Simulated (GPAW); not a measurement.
**Optical response of LiF (Griceite)**

Aim: the dielectric function of LiF (Griceite), and the optical constants that follow from it.

Method: DFT, PBE, plane-wave PAW (GPAW data sets), scalar-relativistic, RPA, optical limit, in GPAW 26.7.0.

Most raw output is cut from this account.

### 1. Set-up

It takes space group Fm-3m (No. 225, cubic). Conventional cell: a = 4.028 Å, b = 4.028 Å, c = 4.028 Å, α = 90.00°, β = 90.00°, γ = 90.00°. F has 6 Li at 2.01 Å nearest. Nearest to Li lie 6 F at 2.01 Å. Farther neighbours and most contacts between anions are not listed.

### 2. Ground state

First the ground state: is it a metal or has it a gap?

This step: DFT, PBE, plane-wave PAW (GPAW data sets), scalar-relativistic, ground state (GPAW 26.7.0).

Input file gs.py:

```python
from ase import Atoms
from ase.dft.bandgap import bandgap
from gpaw import GPAW, PW, FermiDirac

atoms = Atoms(['F', 'Li'],
              cell=[[0.000000000000, 2.014000000000, 2.014000000000],
                    [2.014000000000, 0.000000000000, 2.014000000000],
                    [2.014000000000, 2.014000000000, 0.000000000000]],
              scaled_positions=[[0.500000000000, 0.500000000000, 0.500000000000],
                                [0.000000000000, 0.000000000000, 0.000000000000]],
              pbc=[True, True, True])
atoms.calc = GPAW(mode=PW(550), xc='PBE', kpts={'size': (10, 10, 10), 'gamma': True},
                  occupations=FermiDirac(0.05), maxiter=150, txt='gs.txt')
print('energy (eV)', atoms.get_potential_energy())
print('Fermi level (eV)', atoms.calc.get_fermi_level())
print('valence electrons', atoms.calc.get_number_of_electrons())
print('gap (eV)', bandgap(atoms.calc, output=None)[0])
print('direct gap (eV)', bandgap(atoms.calc, direct=True, output=None)[0])
atoms.calc.write('gs.gpw')
```

Run with:

```console
> OMP_NUM_THREADS=1 python gs.py
```

Run time: 4.5 s. Hardware: 1 thread of Arm Neoverse V1, shared host; peak memory 0.12 GiB.

Numbers from this step:

| Item | Value |
| --- | --- |
| energy | -9.492 eV |
| Fermi energy | 2.918 eV |
| gap on the k-mesh | 9.069 eV |
| direct gap on the mesh | 9.069 eV |
| electrons | 8 |

There is a gap, 9.07 eV on this mesh (points off the mesh can give less), so no carriers' term is needed.

### 3. Bands for the response

The response needs many more empty bands than the density does.

This step: DFT, PBE, plane-wave PAW (GPAW data sets), scalar-relativistic, bands at fixed density (GPAW 26.7.0).

Input file nscf.py:

```python
from ase.dft.bandgap import bandgap
from gpaw import GPAW, FermiDirac

calc = GPAW('gs.gpw').fixed_density(kpts={'size': (15, 15, 15), 'gamma': True}, nbands=23, convergence={'bands': 17},
                                    occupations=FermiDirac(0.001), txt='nscf.txt')
print('gap (eV)', bandgap(calc, output=None)[0])
print('direct gap (eV)', bandgap(calc, direct=True, output=None)[0])
print('top band over the Fermi level (eV)', min(calc.get_eigenvalues(kpt=k)[16] for k in range(len(calc.get_ibz_k_points()))) - calc.get_fermi_level())
calc.write('full.gpw', mode='all')
```

Run with:

```console
> OMP_NUM_THREADS=1 python nscf.py
```

It took 18 s on 1 thread; peak memory 0.16 GiB.

Read-outs, printed or worked out from the files:

* gap on the k-mesh: 9.065 eV

### 4. Dielectric function, RPA

Local fields let the induced charge screen the field inside the cell, which as a rule lowers ε, most along directions where the density is uneven.

This step: DFT, PBE, plane-wave PAW (GPAW data sets), scalar-relativistic, RPA, optical limit (GPAW 26.7.0).

Input file df.py:

```python
from gpaw.response.df import DielectricFunction

df = DielectricFunction('full.gpw', frequencies={'type': 'nonlinear', 'domega0': 0.03, 'omega2': 8},
                        ecut=50,
                        eta=0.12,
                        nbands=17,
                        txt='df.txt')
for direction in ['x']:
    df.get_dielectric_function(xc='RPA', direction=direction, filename=f'df_{direction}.csv')
```

Run with:

```console
> OMP_NUM_THREADS=1 python df.py
```

The job ended after 4 s (1 thread; peak memory 0.17 GiB).

This step gave:

- electronic dielectric constant ε∞, mean over x, y and z (by symmetry where fewer were run): 1.930
- main peak of Im epsilon, first axis: 11.26 eV

Values under the direct gap are tails of Lorentzian lines. The Im ε, E ∥ x by photon energy; read off at these points:

photon energy (eV), Im ε, E ∥ x and a bar:
```
     0.00       0.00 
     0.50       0.00 
     1.00       0.00 
     1.50       0.00 
     2.00       0.00 
     2.50       0.00 
     3.00       0.00 
     3.50       0.00 
     4.00       0.01 
     4.50       0.01 
     5.00       0.01 
     5.50       0.01 
     6.00       0.01 
     6.50       0.01 
     7.00       0.02 
     7.50       0.02 
     8.00       0.03 
     8.50       0.05 #
     9.00       0.14 ##
     9.50       0.53 ######
    10.00       0.92 ###########
    10.50       1.31 ################
    11.00       2.25 ###########################
    11.25       2.46 ##############################
    11.50       2.30 ############################
    12.00       1.96 ########################
    12.50       1.41 #################
    12.75       1.62 ####################
    13.00       1.27 ###############
    13.50       1.05 #############
```

Re ε, E ∥ x against photon energy:

photon energy (eV), Re ε, E ∥ x and a bar from the least value:
```
      0.0       1.93 ##############
      0.5       1.93 ##############
      1.0       1.93 ##############
      1.5       1.94 ##############
      2.0       1.95 ##############
      2.5       1.96 ##############
      3.0       1.97 ##############
      3.5       1.99 ##############
      4.0       2.01 ###############
      4.5       2.03 ###############
      5.0       2.06 ###############
      5.5       2.09 ################
      6.0       2.13 ################
      6.5       2.18 #################
      7.0       2.24 ##################
      7.5       2.32 ###################
      8.0       2.43 ####################
      8.5       2.59 ######################
      9.0       2.89 ##########################
      9.5       3.06 ############################
     10.0       3.10 #############################
     10.5       3.19 ##############################
     11.0       3.02 ############################
     11.5       2.05 ###############
     12.0       1.43 #######
     12.5       1.16 ####
     13.0       1.14 ###
     13.5       0.87
```

Table of refractive index n and extinction k by photon energy:

```csv
photon energy (eV),n,k
0.0,1.39,0
0.5,1.39,1.8e-4
1.0,1.39,3.7e-4
1.5,1.39,5.6e-4
2.0,1.40,7.6e-4
2.5,1.40,9.8e-4
3.0,1.40,0.00122
3.5,1.41,0.00148
4.0,1.42,0.00178
4.5,1.42,0.00213
5.0,1.43,0.00254
5.5,1.45,0.00304
6.0,1.46,0.00367
6.5,1.48,0.00449
7.0,1.50,0.00560
7.5,1.52,0.00723
8.0,1.56,0.00991
8.5,1.61,0.0154
9.0,1.70,0.0419
9.5,1.76,0.150
10.0,1.78,0.258
10.5,1.82,0.359
11.0,1.84,0.610
11.5,1.60,0.719
12.0,1.39,0.707
12.5,1.22,0.576
13.0,1.19,0.533
13.5,1.06,0.498
```

The reflectivity at normal incidence, E ∥ x has structure finer than the step of the table below, so its rows give means over 0.25 eV, whole bins alone (the curve runs from 0 to 14.0 eV). Peaks (eV: height): 11.252: 13.1, 12.750: 8.68, 13.339: 7.60.

Reflectivity at normal incidence, E ∥ x against photon energy; means over each step:

photon energy (eV), reflectivity at normal incidence, E ∥ x (%) and a bar from the least value:
```
     0.25        2.7 
     0.50        2.7 
     0.75        2.7 
     1.00        2.7 
     1.25        2.7 
     1.50        2.7 
     1.75        2.7 
     2.00        2.7 
     2.25        2.7 
     2.50        2.8 
     2.75        2.8 
     3.00        2.8 
     3.25        2.9 #
     3.50        2.9 #
     3.75        2.9 #
     4.00        3.0 #
     4.25        3.0 #
     4.50        3.1 #
     4.75        3.1 #
     5.00        3.2 ##
     5.25        3.2 ##
     5.50        3.3 ##
     5.75        3.4 ##
     6.00        3.5 ###
     6.25        3.6 ###
     6.50        3.7 ###
     6.75        3.8 ####
     7.00        4.0 ####
     7.25        4.1 ####
     7.50        4.3 #####
     7.75        4.5 ######
     8.00        4.8 ######
     8.25        5.1 #######
     8.50        5.5 ########
     8.75        6.0 ##########
     9.00        6.7 ############
     9.25        7.4 ##############
     9.50        7.8 ###############
     9.75        8.0 ################
    10.00        8.6 ##################
    10.25        8.7 ##################
    10.50        9.8 ######################
    10.75       10.7 ########################
    11.00       12.6 ##############################
    11.25       12.6 ##############################
    11.50       12.0 ############################
    11.75       10.9 #########################
    12.00       10.5 ########################
    12.25       10.2 #######################
    12.50        8.0 ################
    12.75        8.1 ################
    13.00        6.7 ############
    13.25        7.2 ##############
    13.50        5.7 #########
    13.75        3.7 ###
```

The loss function −Im 1/ε at q → 0, E ∥ x has structure finer than the step of the table below, so its rows give means over 0.5 eV, whole bins alone (the curve runs from 0 to 14.0 eV). Peaks (eV: height): 12.42: 0.437, 13.51: 0.568.

Values under the direct gap are tails of Lorentzian lines. The loss function −Im 1/ε at q → 0, E ∥ x by energy loss; means over each step:

energy loss (eV), loss function −Im 1/ε at q → 0, E ∥ x and a bar:
```
      0.5      0.000 
      1.0      0.000 
      1.5      0.000 
      2.0      0.001 
      2.5      0.001 
      3.0      0.001 
      3.5      0.001 
      4.0      0.001 
      4.5      0.001 
      5.0      0.002 
      5.5      0.002 
      6.0      0.002 
      6.5      0.003 
      7.0      0.003 
      7.5      0.004 
      8.0      0.005 
      8.5      0.008 
      9.0      0.020 #
      9.5      0.056 ###
     10.0      0.083 #####
     10.5      0.104 ######
     11.0      0.155 #########
     11.5      0.252 ###############
     12.0      0.320 ###################
     12.5      0.393 ########################
     13.0      0.426 ##########################
     13.5      0.496 ##############################
```

From ε follow the optical constants at some laser and lamp lines:

```csv
wavelength (nm),n,k,R (%),1/α
1550,1.39,0.000,2.7,420 µm
1064,1.39,0.000,2.7,197 µm
633,1.40,0.001,2.7,68 µm
532,1.40,0.001,2.8,47 µm
450,1.40,0.001,2.8,33 µm
308,1.42,0.002,3.0,14 µm
248,1.43,0.003,3.2,7.8 µm
```

Below the direct gap, k and the depth come from the tails of the Lorentzian lines, not from transitions.

### 5. Summary of results

| Item | Value |
| --- | --- |
| electronic dielectric constant ε∞, mean over x, y and z (by symmetry where fewer were run) (RPA) | 1.93 |
| main peak of Im epsilon, first axis | 11.3 eV |

**Reading.** At this level (PBE, RPA) LiF has ε∞ = 1.93 and n = 1.39 at 1550 nm, and Im ε peaks at 11.3 eV. On the mesh the gap is 9.07 eV and the least direct gap 9.07 eV. Local fields change the static value along x from 2.00 to 1.93 (-4 %). Distinct maxima of Im ε, read by a parabola through the highest points, lie at 11.26 eV (2.5), 11.54 eV (2.4), 12.73 eV (1.6) and 13.25 eV (1.4). Excitons and phonon-assisted transitions are missing; PBE gaps are as a rule too small, which pulls the onset down and ε∞ up. The sum runs over mesh points, so small or evenly spaced maxima can still be ripples of the mesh. In this version of GPAW the matrix elements of the optical limit are incomplete, which can lower ε − 1 by up to a tenth where first-row anions or d states rule, and shift it by more in d metals.

[Machine, clock and banner lines and Python warnings are left out of the logs.]

[Logs are printed without paths, hosts, clocks, repeated set-up lines and the standing remarks that a program may print on its own settings, such as how far it seeks lower states.]

[Hosts, paths, dates, database ids (printed as entryN), source tags and the programs' standing remarks are cut or masked in the printed files.]
